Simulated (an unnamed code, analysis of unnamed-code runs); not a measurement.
**The antisite Sr_Al in SrAl2S4 (Cccm) at charge 0**

Wanted: the geometry of Sr_Al at charge 0 in SrAl2S4 (Cccm), and the states that it brings. We take a cell of 56 host atoms with 1 Al taken out and 1 Sr put in.

Main program and level: unnamed code; plane-wave PAW DFT, PBEsol; relaxation and single points of a defect supercell.

## Step 1: Set-up

The cell holds 56 atoms: 9 Sr, 15 Al and 32 S. Its edges and angles: a = 14.695 Å, b = 11.978 Å, c = 11.937 Å, α = 75.8°, β = 52.2°, γ = 52.0°. It derives from SrAl2S4 (space group Cccm). Nearest the centre at fractional (0.619, 0.381, 0.620): Sr12 at 0.00 Å, S31 at 2.25 Å, S54 at 2.27 Å, S48 at 2.27 Å, S28 at 2.29 Å, Al14 at 2.95 Å, Al15 at 2.98 Å, S26 at 3.71 Å.

Known beforehand: the electronic dielectric constant, (5.15, 4.65, 4.64), and the static one, (9.32, 8.46, 7.92), from a response run on this crystal (DFPT, PBEsol) at that run's own cell.

The cell's shortest repeat is 11.8 Å.

Spin is on, and the cell's moment is fixed at 1 μB.

## Step 2: Relaxation, PBEsol

Each atom starts 0.05 Å or so off its site in a random direction: a symmetric start keeps its symmetry, and would miss off-centre moves and Jahn–Teller distortions. Forces are taken at the zone centre alone. The electron count is odd, so at least one spin is unpaired; this run locks the moment at 1 μB.

q0_M1.relax_smeared/input.yaml reads:

```yaml
crystal:
  lattice:
    - [0.0, 10.36681709, 10.41477452]
    - [5.91708563, 0.0, 10.41477452]
    - [5.91708563, 10.36681709, 0.0]
  atoms:
    - { symbol: Sr, position: [0.375, 0.875, 0.125] }
    - { symbol: Sr, position: [0.375, 0.875, 0.625] }
    - { symbol: Sr, position: [0.875, 0.375, 0.125] }
    - { symbol: Sr, position: [0.875, 0.375, 0.625] }
    - { symbol: Sr, position: [0.125, 0.625, 0.375] }
    - { symbol: Sr, position: [0.125, 0.625, 0.875] }
    - { symbol: Sr, position: [0.625, 0.125, 0.375] }
    - { symbol: Sr, position: [0.625, 0.125, 0.875] }
    - { symbol: Al, position: [0.11860939, 0.88139061, 0.11981368] }
    - { symbol: Al, position: [0.11860939, 0.88139061, 0.61981368] }
    - { symbol: Al, position: [0.61860939, 0.38139061, 0.11981368] }
    - { symbol: Sr, position: [0.61860939, 0.38139061, 0.61981368] }
    - { symbol: Al, position: [0.38139061, 0.61860939, 0.38018632] }
    - { symbol: Al, position: [0.38139061, 0.61860939, 0.88018632] }
    - { symbol: Al, position: [0.88139061, 0.11860939, 0.38018632] }
    - { symbol: Al, position: [0.88139061, 0.11860939, 0.88018632] }
    - { symbol: Al, position: [0.36981368, 0.13018632, 0.36860939] }
    - { symbol: Al, position: [0.36981368, 0.13018632, 0.86860939] }
    - { symbol: Al, position: [0.86981368, 0.63018632, 0.36860939] }
    - { symbol: Al, position: [0.86981368, 0.63018632, 0.86860939] }
    - { symbol: Al, position: [0.13018632, 0.36981368, 0.13139061] }
    - { symbol: Al, position: [0.13018632, 0.36981368, 0.63139061] }
    - { symbol: Al, position: [0.63018632, 0.86981368, 0.13139061] }
    - { symbol: Al, position: [0.63018632, 0.86981368, 0.63139061] }
    - { symbol: S, position: [0.32363615, 0.67636385, 0.09106717] }
    - { symbol: S, position: [0.32363615, 0.67636385, 0.59106717] }
    - { symbol: S, position: [0.82363615, 0.17636385, 0.09106717] }
    - { symbol: S, position: [0.82363615, 0.17636385, 0.59106717] }
    - { symbol: S, position: [0.17636385, 0.82363615, 0.40893283] }
    - { symbol: S, position: [0.17636385, 0.82363615, 0.90893283] }
    - { symbol: S, position: [0.67636385, 0.32363615, 0.40893283] }
    - { symbol: S, position: [0.67636385, 0.32363615, 0.90893283] }
    - { symbol: S, position: [0.34106717, 0.15893283, 0.07363615] }
    - { symbol: S, position: [0.34106717, 0.15893283, 0.57363615] }
    - { symbol: S, position: [0.84106717, 0.65893283, 0.07363615] }
    - { symbol: S, position: [0.84106717, 0.65893283, 0.57363615] }
    - { symbol: S, position: [0.15893283, 0.34106717, 0.42636385] }
    - { symbol: S, position: [0.15893283, 0.34106717, 0.92636385] }
    - { symbol: S, position: [0.65893283, 0.84106717, 0.42636385] }
    - { symbol: S, position: [0.65893283, 0.84106717, 0.92636385] }
    - { symbol: S, position: [0.41743096, 0.91743096, 0.33256904] }
    - { symbol: S, position: [0.41743096, 0.91743096, 0.83256904] }
    - { symbol: S, position: [0.91743096, 0.41743096, 0.33256904] }
    - { symbol: S, position: [0.91743096, 0.41743096, 0.83256904] }
    - { symbol: S, position: [0.08256904, 0.08256904, 0.16743096] }
    - { symbol: S, position: [0.08256904, 0.08256904, 0.66743096] }
    - { symbol: S, position: [0.58256904, 0.58256904, 0.16743096] }
    - { symbol: S, position: [0.58256904, 0.58256904, 0.66743096] }
    - { symbol: S, position: [0.08256904, 0.58256904, 0.16743096] }
    - { symbol: S, position: [0.08256904, 0.58256904, 0.66743096] }
    - { symbol: S, position: [0.58256904, 0.08256904, 0.16743096] }
    - { symbol: S, position: [0.58256904, 0.08256904, 0.66743096] }
    - { symbol: S, position: [0.41743096, 0.41743096, 0.33256904] }
    - { symbol: S, position: [0.41743096, 0.41743096, 0.83256904] }
    - { symbol: S, position: [0.91743096, 0.91743096, 0.33256904] }
    - { symbol: S, position: [0.91743096, 0.91743096, 0.83256904] }
  host:
    repeats: [1, 1, 1]
    atoms:
      - { symbol: Sr, position: [0.375, 0.875, 0.125] }
      - { symbol: Sr, position: [0.375, 0.875, 0.625] }
      # ... 54 more atoms of the perfect host
basis:
  ecutwfc: 420
  xc_grid: 2
hamiltonian:
  xc: pbesol
kpoints:
  mp_grid: { grid: [1, 1, 1] }
magnetization:
  spin_polarized: true
  initial_magnetization: 1
  spin_locking: { lock_magnetization: hard }
scf:
  occupations: { method: fermi_dirac, width: 0.01 }
  max_iter: 60
output:
  forces: true
  charged_corrections:
    epsilon: [5.15, 4.65, 4.64]
    static_epsilon: [9.32, 8.46, 7.92]
    defect_position: [0.618609, 0.381391, 0.619814]
relax:
  f_tol: 0.01
  max_steps: 80
  random_displacement: { amplitude: 0.05, seed: 6392 }
checkpoint:
  write: "../q0_M1.relax_smeared.run"
  compress: false
  write_wavefunctions: true
  write_every: 100000
```

Started as:

```console
$ dft run input.yaml --threads 4 --pin off --max-ram 7536MiB --backend cpu --events-out ev --progress --plain --runs-dir out
```

Numbers of over 12 decimals in the logs are rounded to 6 here.

What it wrote:

```text
[... repeated set-up lines and file paths are left out, and long positions are rounded to six places ...]
Engine: dft, aarch64-unknown-linux-gnu
Pseudopotentials: kind: paw
Pseudopotential: Sr, paw, valence charge 10, recommended cutoff 420 eV (normal), Sr.paw
Pseudopotential: Al, paw, valence charge 3, recommended cutoff 420 eV (normal), Al.paw
Pseudopotential: S, paw, valence charge 6, recommended cutoff 420 eV (normal), S.paw
Functional definition: PBEsol
  exchange = pbesol_x
  correlation = pbesol_c
Crystal: 56 atoms, lattice volume = 1277.713 Å³
Basis set: ecut = 420 eV, 24919 PW (Γ), exchange–correlation on 200×162×160 points (8 copies of the dense FFT grid, shifted against one another)
Bands: 220, of which v1, the nominal top of the filled ones, is band 164 counted from 1 (163 counted from 0)
Symmetry: 1 space group operations
k-points: 1
Non-local potential: Sr, projectors of the file, l = 0: 3, l = 1: 2, l = 2: 2
Non-local potential: Al, projectors of the file, l = 0: 2, l = 1: 2, l = 2: 1
Non-local potential: S, projectors of the file, l = 0: 2, l = 1: 2, l = 2: 2
PAW form: soft (Blöchl's): semilocal exchange-correlation on the pseudo side does not see the compensation charge
PAW frozen core: Sr, regenerated for the run's functional, and the local potential with it (the file was generated under x = pbe(κ = 0.804, μ = 0.219515), c = pbe(β = 0.066725))
PAW frozen core: Al, regenerated for the run's functional, and the local potential with it (the file was generated under x = pbe(κ = 0.804, μ = 0.219515), c = pbe(β = 0.066725))
PAW frozen core: S, regenerated for the run's functional, and the local potential with it (the file was generated under x = pbe(κ = 0.804, μ = 0.219515), c = pbe(β = 0.066725))
PAW one-centre angular grid: Sr, 110 points (default); XC on 64 Gauss nodes
PAW one-centre angular grid: Al, 110 points (default); XC on 64 Gauss nodes
PAW one-centre angular grid: S, 110 points (default); XC on 64 Gauss nodes
Initial density: superposition of atomic densities (chi_scale 0.1, normalization cell, long waves kept (reshape's long-wave potential 0.20 eV rms))
Starting moments: Σ|m| = 1 μB on 56 of 56 sites
Initial wavefunctions: pseudopotential atomic-orbital guess
Functional: x = pbesol(κ = 0.804, μ = 0.123457), c = pbesol(β = 0.046)
SCF iter   1: F=—  HF=-67709.187327 eV  |F-HF|=—  |Δ(HF+E_count)|=         —  Δρ=2.07e-2 (↑2.05e-2 ↓2.07e-2)  dr2=6.00e1  dr2_m=1.09e-2  M=1.000 μB ∫|m|=1.012 μB  β_m=0.30  ethr=3.10e-3  ⟨swp⟩=10.0  Hψ=2796  notcnv=0  defer=11
preconditioner: auto → Kerker (q_TF=auto, 2.174 Å⁻¹)  [metal: Δε(μ)=0.014 eV  Ē_g=9.092 eV  σ=0.010 eV  W_gap=0.33  n_scr=192 (ndim 8)  ℏωp=16.6 eV  f_vac=0.000  D(μ)=44.63/eV (n_scr^D=340)]
spin=Collinear: Kerker preconditioning applied to the charge; magnetization (m = ρ↑ − ρ↓) channel mixes plain (no charge-response kernel on spin).
SCF iter   2: F=—  HF=-67702.452774 eV  |F-HF|=—  |Δ(HF+E_count)|=    6.73e0  Δρ=1.56e-2 (↑1.55e-2 ↓1.56e-2)  dr2=3.87e1  dr2_m=5.96e-3  M=1.000 μB ∫|m|=1.018 μB  β_m=0.65  ethr=3.10e-3  ⟨swp⟩=3.0  Hψ=522  notcnv=0  defer=104
SCF iter   3: F=—  HF=-67691.187083 eV  |F-HF|=—  |Δ(HF+E_count)|=    1.13e1  Δρ=4.04e-3 (↑3.88e-3 ↓4.04e-3)  dr2=3.56e0  dr2_m=5.20e-3  M=1.000 μB ∫|m|=1.068 μB  β_m=0.82  ethr=3.10e-3  ⟨swp⟩=4.0  Hψ=1194  notcnv=0  defer=104
SCF iter   4: F=—  HF=-67690.665270 eV  |F-HF|=—  |Δ(HF+E_count)|=   5.22e-1  Δρ=3.50e-3 (↑1.42e-3 ↓3.50e-3)  dr2=4.18e-1  dr2_m=3.84e-2  M=1.000 μB ∫|m|=1.123 μB  β_m=0.91  ethr=1.09e-3  ⟨swp⟩=9.0  Hψ=526  notcnv=0  defer=106
SCF iter   5: F=—  HF=-67690.692375 eV  |F-HF|=—  |Δ(HF+E_count)|=   2.71e-2  Δρ=2.40e-3 (↑7.34e-4 ↓2.40e-3)  dr2=2.17e-1  dr2_m=1.44e-2  M=1.000 μB ∫|m|=1.096 μB  β_m=0.85  ethr=1.28e-4  ⟨swp⟩=4.0  Hψ=836  notcnv=0  defer=105
SCF iter   6: F=—  HF=-67690.715502 eV  |F-HF|=—  |Δ(HF+E_count)|=   2.31e-2  Δρ=2.57e-3 (↑5.14e-4 ↓2.57e-3)  dr2=3.12e-1  dr2_m=1.58e-2  M=1.000 μB ∫|m|=1.098 μB  β_m=0.68  ethr=6.64e-5  ⟨swp⟩=5.5  Hψ=727  notcnv=0  defer=106
SCF iter   7: F=—  HF=-67690.702188 eV  |F-HF|=—  |Δ(HF+E_count)|=   1.33e-2  Δρ=1.51e-3 (↑3.06e-4 ↓1.51e-3)  dr2=1.08e-1  dr2_m=5.39e-3  M=1.000 μB ∫|m|=1.098 μB  β_m=0.55  ethr=6.64e-5  ⟨swp⟩=5.0  Hψ=552  notcnv=0  defer=106
SCF iter   8: F=—  HF=-67690.695444 eV  |F-HF|=—  |Δ(HF+E_count)|=   6.74e-3  Δρ=2.91e-4 (↑1.70e-4 ↓2.91e-4)  dr2=5.46e-3  dr2_m=2.23e-4  M=1.000 μB ∫|m|=1.097 μB  β_m=0.64  ethr=3.30e-5  ⟨swp⟩=3.5  Hψ=442  notcnv=0  defer=105
SCF iter   9: F=—  HF=-67690.698227 eV  |F-HF|=—  |Δ(HF+E_count)|=   2.78e-3  Δρ=2.11e-4 (↑8.40e-5 ↓2.11e-4)  dr2=2.43e-3  dr2_m=1.11e-4  M=1.000 μB ∫|m|=1.097 μB  β_m=0.64  ethr=1.67e-6  ⟨swp⟩=5.0  Hψ=584  notcnv=0  defer=106
SCF iter  10: F=—  HF=-67690.700538 eV  |F-HF|=—  |Δ(HF+E_count)|=   2.31e-3  Δρ=8.39e-5 (↑3.66e-5 ↓8.39e-5)  dr2=4.19e-4  dr2_m=1.84e-5  M=1.000 μB ∫|m|=1.096 μB  β_m=0.64  ethr=7.44e-7  ⟨swp⟩=4.0  Hψ=660  notcnv=0  defer=105
SCF iter  11: F=—  HF=-67690.700857 eV  |F-HF|=—  |Δ(HF+E_count)|=   3.19e-4  Δρ=2.23e-5 (↑1.86e-5 ↓2.23e-5)  dr2=3.57e-5  dr2_m=9.53e-7  M=1.000 μB ∫|m|=1.096 μB  β_m=0.71  ethr=1.28e-7  ⟨swp⟩=3.5  Hψ=596  notcnv=0  defer=105
SCF iter  12: F=—  HF=-67690.700928 eV  |F-HF|=—  |Δ(HF+E_count)|=   7.10e-5  Δρ=1.71e-5 (↑5.96e-6 ↓1.71e-5)  dr2=1.13e-5  dr2_m=7.89e-7  M=1.000 μB ∫|m|=1.096 μB  β_m=0.80  ethr=1.09e-8  ⟨swp⟩=2.0  Hψ=541  notcnv=0  defer=104
SCF iter  13: F=—  HF=-67690.700940 eV  |F-HF|=—  |Δ(HF+E_count)|=   1.19e-5  Δρ=3.00e-6 (↑2.02e-6 ↓3.00e-6)  dr2=6.08e-7  dr2_m=1.68e-8  M=1.000 μB ∫|m|=1.095 μB  β_m=0.82  ethr=7.65e-10  ⟨swp⟩=3.0  Hψ=1485  notcnv=0
SCF iter  14: F=-67690.700941 eV  HF=-67690.700941 eV  |F-HF|=1.15e-7  |Δ(HF+E_count)|=   9.51e-7  Δρ=7.74e-7 (↑7.72e-7 ↓7.74e-7)  dr2=6.65e-8  dr2_m=6.91e-10  M=1.000 μB ∫|m|=1.095 μB  ethr=1.86e-10  ⟨swp⟩=3.0  Hψ=954  notcnv=0
SCF 1 converged in 14 iterations: F = -67690.700941 eV  dr2 = 6.65e-8
  greatest PAW one-centre occupation: 0.989 electrons in one spin orbital (limit 2), on the Sr atom at site 11 (counted from 0), in its partial waves of l = 0
relax step   1: F+E_penalty+E_count = -67690.70094142 eV  Δ(F+E_penalty+E_count) = +0.000e0 eV  max|allowed force component| = 4.539e0 eV/Å  Δτ_max = 0.0000 Å  (14 SCF iters, dr2 threshold 2.50e-6 eV, accepted)
[... the SCF cycles and remarks between the steps are left out from here to the last step ...]
relax step   2: F+E_penalty+E_count = -67693.87128892 eV  Δ(F+E_penalty+E_count) = -3.170e0 eV  max|allowed force component| = 2.193e0 eV/Å  Δτ_max = 0.1946 Å  (8 SCF iters, dr2 threshold 1.00e-4 eV, accepted)
relax step   3: F+E_penalty+E_count = -67695.13076728 eV  Δ(F+E_penalty+E_count) = -1.259e0 eV  max|allowed force component| = 8.896e-1 eV/Å  Δτ_max = 0.1948 Å  (8 SCF iters, dr2 threshold 1.00e-4 eV, accepted)
relax step   4: F+E_penalty+E_count = -67695.58276856 eV  Δ(F+E_penalty+E_count) = -4.520e-1 eV  max|allowed force component| = 4.512e-1 eV/Å  Δτ_max = 0.1949 Å  (8 SCF iters, dr2 threshold 1.00e-4 eV, accepted)
relax step   5: F+E_penalty+E_count = -67695.78002261 eV  Δ(F+E_penalty+E_count) = -1.973e-1 eV  max|allowed force component| = 2.093e-1 eV/Å  Δτ_max = 0.1988 Å  (7 SCF iters, dr2 threshold 3.35e-5 eV, accepted)
relax step   6: F+E_penalty+E_count = -67695.78937440 eV  Δ(F+E_penalty+E_count) = -9.352e-3 eV  max|allowed force component| = 4.991e-1 eV/Å  Δτ_max = 0.2000 Å  (7 SCF iters, dr2 threshold 9.43e-6 eV, accepted)
relax step   7: F+E_penalty+E_count = -67695.87459515 eV  Δ(F+E_penalty+E_count) = -8.522e-2 eV  max|allowed force component| = 2.296e-1 eV/Å  Δτ_max = 0.1678 Å  (5 SCF iters, dr2 threshold 5.36e-5 eV, accepted)
relax step   8: F+E_penalty+E_count = -67695.87615036 eV  Δ(F+E_penalty+E_count) = -1.555e-3 eV  max|allowed force component| = 1.697e-1 eV/Å  Δτ_max = 0.0759 Å  (6 SCF iters, dr2 threshold 1.12e-5 eV, accepted)
relax step   9: F+E_penalty+E_count = -67695.88431376 eV  Δ(F+E_penalty+E_count) = -8.163e-3 eV  max|allowed force component| = 2.483e-1 eV/Å  Δτ_max = 0.1060 Å  (7 SCF iters, dr2 threshold 6.09e-6 eV, accepted)
relax step  10: F+E_penalty+E_count = -67695.88888268 eV  Δ(F+E_penalty+E_count) = -4.569e-3 eV  max|allowed force component| = 6.345e-2 eV/Å  Δτ_max = 0.0403 Å  (5 SCF iters, dr2 threshold 3.36e-5 eV, accepted)
relax step  11: F+E_penalty+E_count = -67695.89162987 eV  Δ(F+E_penalty+E_count) = -2.747e-3 eV  max|allowed force component| = 5.887e-2 eV/Å  Δτ_max = 0.0234 Å  (7 SCF iters, dr2 threshold 2.63e-7 eV, accepted)
relax step  12: F+E_penalty+E_count = -67695.89204130 eV  Δ(F+E_penalty+E_count) = -4.114e-4 eV  max|allowed force component| = 9.502e-3 eV/Å  Δτ_max = 0.0089 Å  (6 SCF iters, dr2 threshold 2.26e-7 eV, accepted)
iter 1 solved again at ethr=1.05e-11 eV; its pass at ethr=3.10e-3 eV (dr2=3.43e-8 eV) is discarded
SCF iter   1: F=—  HF=-67695.892041 eV  |F-HF|=—  |Δ(HF+E_count)|=         —  Δρ=7.14e-7 (↑4.69e-7 ↓7.14e-7)  dr2=3.44e-8  dr2_m=6.61e-10  M=1.000 μB ∫|m|=1.091 μB  β_m=0.30  ethr=1.05e-11  ⟨swp⟩=1.0  Hψ=1220  notcnv=0  defer=96
SCF iter   2: F=-67695.892041 eV  HF=-67695.892041 eV  |F-HF|=7.95e-9  |Δ(HF+E_count)|=   1.95e-9  Δρ=3.82e-7 (↑3.45e-7 ↓3.82e-7)  dr2=9.49e-9  dr2_m=9.43e-11  M=1.000 μB ∫|m|=1.091 μB  ethr=1.05e-11  ⟨swp⟩=3.0  Hψ=915  notcnv=0
SCF 13 converged in 2 iterations: F = -67695.892041 eV  dr2 = 9.49e-9
relax step  13: F+E_penalty+E_count = -67695.89204131 eV  Δ(F+E_penalty+E_count) = -1.570e-8 eV  max|allowed force component| = 9.504e-3 eV/Å  Δτ_max = 0.0000 Å  (2 SCF iters, accepted)
NSCF: frozen V_eff on 1 k-points
the band table was solved once a step of the walk had ended and its energy, with any forces and stress, was formed, with the checks that follow a solve (2100 applications of the Hamiltonian). They found nothing against the state; [...]
SCF converged after 2 iterations
Magnetization: 1.0000 μB (164.0000 up, 163.0000 down)
Absolute magnetization: 1.0891 μB (∫|ρ↑−ρ↓|, with the PAW one-centre terms)
Spin contamination: 0.0015 ħ² per cell (⟨S²⟩ above its minimum at these occupations)
Per-site moments (μB) at R_I (Å): [(2.4950399571503787e-6, 1.249285), (0.000182088, 1.244298), (0.000516885, 1.219246), [... 53 left out ...]
Free energy (F): -67695.892041 eV
Harris-Foulkes:  -67695.892041 eV  (|F-HF|=7.95e-9)
Internal energy: -67695.892041 eV  (E = F + TS)
E sigma→0 (E₀):  -67695.892041 eV
Fermi energy:    5.063563 (↑ 6.584705, ↓ 5.030050) eV
--- Per-component energies (eV) ---
  E_band       = -1038.437797
  E_kinetic    = 6016.712962
  E_local      = -10927.864851  (includes V_loc(G=0)·N_el)
  E_nonlocal   = 2897.068220
  E_hartree    = 3143.640033
  E_xc         = -5238.149102
  E_vxc        = -4721.132191  (∫ρ·V_xc dr)
  E_paw        = -49317.613556  (= ΣΔE_a)
  E_vpaw       = -590.501584  (= ΣTr[D̂ρ^β])
  E_aug_tail   = 0.000000  (compensation charges beyond the density's cutoff)
  E_ewald      = -14273.164337
  E_core_change = 3.478590  (= ΣΔE_core)
  E_smearing   = -0.000000  (= −TS)
  E_closure    = 0.000000  (closes the sum)
  Σ components = -67695.892041   (vs F -67695.892041, Δ=0.00e0)
--- Forces (eV/Å), atoms counted from 1 ---
  atom   1  Sr    -0.00085306    -0.00001244     0.00032835
  atom   2  Sr     0.00134779     0.00138340     0.00106550
  [... 1 atom left out ...]
  atom   4  Sr    -0.00002062     0.00150437    -0.00022493
  [... 3 atoms left out ...]
  atom   8  Sr    -0.00004816    -0.00131108    -0.00051317
  [... 3 atoms left out ...]
  atom  12  Sr     0.00279924     0.00264731    -0.00044007
  [... 1 atom left out ...]
  atom  14  Al    -0.00883766    -0.00489754     0.00194371
  atom  15  Al     0.00311429     0.00048524     0.00170487
  [... 10 atoms left out ...]
  atom  26  S     -0.00408664    -0.00242400    -0.00000900
  [... 1 atom left out ...]
  atom  28  S     -0.00397404    -0.00222255    -0.00040936
  [... 2 atoms left out ...]
  atom  31  S      0.00450995     0.00192698    -0.00030114
  [... 16 atoms left out ...]
  atom  48  S     -0.00248168    -0.00037912    -0.00196635
  [... 5 atoms left out ...]
  atom  54  S      0.00135212     0.00067713    -0.00010362
  [... 2 atoms left out ...]
  max |Σ_I F_I| component: 4.21e-5 eV/Å
--- Band table (eV) ---
  k-point 0 ↑: bands = ["-28.9445", "-28.8807", "-28.8764", "-28.8156", [... 212 left out ...] "10.8427", "10.8675", "10.9066", "10.9473"]
  k-point 0 ↓: bands = ["-28.9443", "-28.8805", "-28.8767", "-28.8152", [... 212 left out ...] "10.8552", "10.8786", "10.9200", "10.9550"]
--- Relaxed structure (13 steps of the walk, 13 accepted, 0 SCFs on fresh bases) ---
  F+E_penalty+E_count = -67695.89204131 eV   max|allowed force component| = 9.504e-3 eV/Å
  atoms:
    - { symbol: Sr, position: [0.378642, 0.873943, 0.123456] }
    - { symbol: Sr, position: [0.363755, 0.886397, 0.643727] }
    [... 1 atom left out ...]
    - { symbol: Sr, position: [0.868790, 0.376336, 0.625732] }
    [... 3 atoms left out ...]
    - { symbol: Sr, position: [0.622104, 0.134923, 0.866066] }
    [... 3 atoms left out ...]
    - { symbol: Sr, position: [0.591934, 0.435292, 0.576392] }
    [... 1 atom left out ...]
    - { symbol: Al, position: [0.380702, 0.616359, 0.894163] }
    - { symbol: Al, position: [0.897621, 0.099335, 0.379298] }
    [... 10 atoms left out ...]
    - { symbol: S, position: [0.327611, 0.675038, 0.590185] }
    [... 1 atom left out ...]
    - { symbol: S, position: [0.822919, 0.178723, 0.587381] }
    [... 2 atoms left out ...]
    - { symbol: S, position: [0.728616, 0.265485, 0.337629] }
    [... 16 atoms left out ...]
    - { symbol: S, position: [0.566921, 0.617783, 0.706305] }
    [... 5 atoms left out ...]
    - { symbol: S, position: [0.398895, 0.428060, 0.857841] }
    [... 2 atoms left out ...]
```

Wall time 2.8 min (4 threads of Arm Neoverse V1, shared host); peak memory 2 GiB; 11 min of CPU time.

The steps of the relaxation:

```
step  energy less that of the first step (eV)  largest force component (eV/Å)
   1                                   0.0000                          4.5393
   2                                  -3.1703                          2.1931
   3                                  -4.4298                          0.8896
   4                                  -4.8818                          0.4512
   5                                  -5.0791                          0.2093
   6                                  -5.0884                          0.4991
   7                                  -5.1737                          0.2296
   8                                  -5.1752                          0.1697
   9                                  -5.1834                          0.2483
  10                                  -5.1879                          0.0634
  11                                  -5.1907                          0.0589
  12                                  -5.1911                          0.0095
  13                                  -5.1911                          0.0095
```

The atoms that moved most (Å, from the sites as typed, ahead of the random displacement, the mean shift of all atoms taken out):

```
atom      dx      dy      dz  length
 S31  -0.767  -0.196  -0.058   0.793
Sr12   0.061  -0.725   0.287   0.783
 S48   0.438   0.242   0.207   0.542
 S54   0.212   0.071  -0.079   0.237
 Sr7  -0.174  -0.010  -0.148   0.229
 Sr3  -0.195  -0.019   0.093   0.217
Al15  -0.120   0.160  -0.028   0.202
 Sr2   0.178   0.079   0.005   0.194
```

The largest force component ends at 0.0095 eV/Å, within the tolerance of 0.01 eV/Å. The energy fell by 5.19 eV, counted from the randomly displaced start.

Neighbours of Sr12 at the end:

```
atom  distance (Å)
 S31         2.661
 S48         2.700
 S54         2.797
 S28         2.911
 S26         3.010
Al14         3.167
Al15         3.364
 S43         3.574
```

(Continued in part 2 of 2.)

[Logs are printed without paths, hosts, clocks, repeated set-up lines and the standing remarks that a program may print on its own settings, such as how far it seeks lower states.]

[Hosts, paths, dates, database ids (printed as entryN), source tags and the programs' standing remarks are cut or masked in the printed files.]

[A defect's name tells the site on which it was built; relaxed atoms can leave that site.]

[For some hosts the program warned that the k-mesh of the response run may be too coarse for force constants and the static dielectric constant; such warnings are not shown here.]
